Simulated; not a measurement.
Entries from a set of simulations; values are calculated unless marked as measured.

## Os (P6_3/mmc): electron–phonon coupling and resistivity

Symmetry: P6_3/mmc, No. 194, hexagonal system. The conventional cell has a = 2.752 Å, b = 2.752 Å, c = 4.353 Å, α = 90.00°, β = 90.00°, γ = 120.00°. Os has 12 Os at 2.69 to 2.75 Å nearest.

```xyz
2
Lattice="2.7516 0.0000 0.0000 -1.3758 2.3830 0.0000 0.0000 0.0000 4.3532" Properties=species:S:1:pos:R:3 pbc="T T T"
Os    0.0000    1.5887    1.0883
Os    1.3758    0.7943    3.2649
```

```
method                                          : DFT PBE, scalar-relativistic, plane waves, PAW; PAW set soft_1
program                                         : unnamed code
settings of one run                             : cutoff 420 eV, 24×24×12 k-mesh, Methfessel-Paxton occupations, smearing width 0.2 eV, 42×42×24 scattering mesh, 8×8×4 q-mesh, PAW set soft 1
cost                                            : 9 runs, 14 min in all on 1 × NVIDIA GB200 with 16 threads of Arm Neoverse V2, shared host (the runs of this entry)
notes                                           : No spin–orbit coupling, which matters for Os. In the run quoted no mode is imaginary at the wavevectors of the 8×8×4 mesh; wavevectors off that mesh are interpolated. Only scattering by harmonic phonons counts; impurities, grain boundaries and thermal expansion are left out.
run                                             : PBE, q 8×8×4, k 24×24×12, scattering 42×42×24
coupling constant λ                             : 0.426
log mean phonon energy ħω_log                   : 19.2 meV
states at the Fermi level                       : 0.615 states/eV/spin/cell
resistivity at 300 K                            : 8.71, 8.71, 6.01 μΩ cm (xx, yy, zz)
Drude plasma energy                             : 7.88, 7.88, 9.24 eV (xx, yy, zz)
resistivity times mean free path                : 6.51, 6.51, 4.40 × 10⁻¹⁶ Ω m² (xx, yy, zz)
Hall coefficient at 300 K                       : 13, 13, 9.2 (field along x, y, z) × 10⁻¹¹ m³/C
change between its two finest scattering meshes : λ 0 %
time of that run                                : 7.8 min
```

On the last rung that gave a resistivity at the base settings (q 8×8×4, k 24×24×12, scattering 42×42×24), Os (P6_3/mmc) has λ = 0.43 and a phonon-limited resistivity of 7.81 μΩ cm at 300 K.

### λ, α²F and ρ(T) of Ir (Fm-3m)

It takes space group Fm-3m (No. 225, cubic). The conventional cell has a = 3.871 Å, b = 3.871 Å, c = 3.871 Å, α = 90.00°, β = 90.00°, γ = 90.00°. Nearest to Ir lie 12 Ir at 2.74 Å.

```
method                                          : DFT PBE, scalar-relativistic, plane waves, PAW; PAW set soft_1
program                                         : unnamed code
settings of one run                             : cutoff 420 eV, 24×24×24 k-mesh, Methfessel-Paxton occupations, smearing width 0.2 eV, 44×44×44 scattering mesh, 8×8×8 q-mesh, PAW set soft 1
cost                                            : 8 runs, 12 min in all on 1 × NVIDIA GB200 with 16 threads of Arm Neoverse V2, shared host (the runs of this entry)
notes                                           : No spin–orbit coupling, which matters for Ir. In the run quoted no mode is imaginary at the wavevectors of the 8×8×8 mesh; wavevectors off that mesh are interpolated. Only scattering by harmonic phonons counts; impurities, grain boundaries and thermal expansion are left out.
run                                             : PBE, q 8×8×8, k 24×24×24, scattering 44×44×44
coupling constant λ                             : 0.418
log mean phonon energy ħω_log                   : 17.3 meV
states at the Fermi level                       : 0.469 states/eV/spin/cell
resistivity at 300 K                            : 4.91 μΩ cm
Drude plasma energy                             : 10.4 eV
resistivity times mean free path                : 3.75 × 10⁻¹⁶ Ω m²
Hall coefficient at 300 K                       : 4.4 × 10⁻¹¹ m³/C
change between its two finest scattering meshes : λ 2 %, resistivity at 300 K 3 %
time of that run                                : 7.3 min
```

On the last rung that gave a resistivity at the base settings (q 8×8×8, k 24×24×24, scattering 44×44×44), Ir (Fm-3m) has λ = 0.42 and a phonon-limited resistivity of 4.91 μΩ cm at 300 K.

[Logs are printed without paths, hosts, clocks, repeated set-up lines and the standing remarks that a program may print on its own settings, such as how far it seeks lower states.]

[Hosts, paths, dates, database ids (printed as entryN), source tags and the programs' standing remarks are cut or masked in the printed files.]
